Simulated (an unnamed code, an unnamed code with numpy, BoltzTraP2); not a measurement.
# AgBr: hole mobility, acoustic against temperature, fitted and tested on a withheld row

The database entry behind the starting cell differs from later determinations by our own check (about 0.6 % short of the room-temperature cell), so it need not match the best structure at ambient conditions.

System: AgBr, 1 Ag and 1 Br in the cell, space group Fm-3m. Cell as run: a = 3.948, b = 3.948, c = 3.948 Å, angles 60.0, 60.0, 60.0°, 2 atoms. From the study “What limits the mobility in AgBr”.

Method: DFT LDA, scalar-relativistic, plane waves, PAW (unnamed code). Settings shared by all rows: cutoff 420 eV. The relaxation-time mobilities include in-scattering, computed again from the inputs after a first pass without it. The continuum model cannot tell whether a carrier traps itself on a few atoms, as holes do in many halides and oxides. Two models stand side by side: the polaron model dresses the carrier and counts polar modes alone, while the relaxation-time model keeps the bare mass and adds acoustic and impurity scattering, so their mobilities need not agree. Hellwarth's formula also reads low where kT is well under the phonon energy, by about 3kT/2ħω. These are closed-form models on parabolic, isotropic bands, good for trends.

Models at n = N_ionised = 1e16 cm^-3; no intervalley or optical deformation scattering.

The table, with one value held back:

```
temperature (K)  hole mobility, acoustic (cm²/Vs)
            100                              2800
            150                              1520
            200                               989
            300                               538
            400                                 ?
            500                               250
            700                               151
```

Choose a law, fit it, and give the withheld hole mobility, acoustic (temperature = 400 K).

**Law.** Phonon-limited mobilities often follow a power of the temperature over a limited range, a straight line of ln μ against ln T. Only rows from 200 K up are used. In symbols, ln μ = c0 + c1 ln T, with hole mobility, acoustic in cm²/Vs.

**Fit.** Least squares on 4 rows: the means are 5.94195 for ln T and 5.93085 for ln μ; the sums about the means are Sxx = 0.916402 and Sxy = -1.3748. So c1 = Sxy/Sxx = -1.5002 and c0 = 5.93085 − c1 × 5.94195 = 14.845.

```
temperature (K)    ln T    ln μ  computed    fit  computed − fit
            200  5.2983  6.8967       989  988.8             0.2
            300  5.7038  6.2879       538  538.2            -0.2
            500  6.2146  5.5215       250  250.1            -0.1
            700  6.5511  5.0173       151  151.0             0.0
```

The exponent is c1 = -1.5, so μ goes as T^-1.5 over this range. This recovers the T^(−3/2) law that the deformation-potential formula has built in.

**Prediction.** At temperature = 400 K, ln T = 5.9915, the fit gives ln μ = 5.8566, so the law predicts 349.5 cm²/Vs. The computed value is 350 cm²/Vs, within one unit of its last digit of the prediction. The row lies between fitted rows, so this is an interpolation.

Wall times in the study that this comes from, which may hold more runs than are used here (LDA, AgBr, 2 atoms), all on 2 threads of Arm Neoverse V2, shared host:

| program | run | k-mesh | cutoff | dense mesh | runs | wall time |
| --- | --- | --- | --- | --- | --- | --- |
| unnamed code | SCF | 6×6×6 | 420 eV | – | 1 | 0.43 s |
| unnamed code | cell relaxation | 10×10×10 | 420 eV | – | 2 | 3.1 to 4.3 s each |
| unnamed code | SCF, dense-mesh levels and bands, from a saved state | 10×10×10 | 420 eV | 20×20×20 | 1 | 3.9 s |
| unnamed code | SCF and states at listed k-points, from a saved state | 10×10×10 | 420 eV | – | 1 | 2.7 s |
| BoltzTraP2 | BoltzTraP2 interpolation and integration | – | – | 20×20×20 | 1 | 4.4 s |
| unnamed code | SCF and states at listed k-points | 8×8×8 | 420 eV | – | 6 | 0.86 to 1.5 s each |
| unnamed code | DFPT phonons | 10×10×10 | 420 eV | – | 1 | 32 s |

[Launcher and loader lines and one remark on files are left out of these logs.]

[Logs are printed without paths, hosts, clocks, repeated set-up lines and the standing remarks that a program may print on its own settings, such as how far it seeks lower states.]

[Hosts, paths, dates, database ids (printed as entryN), source tags and the programs' standing remarks are cut or masked in the printed files.]
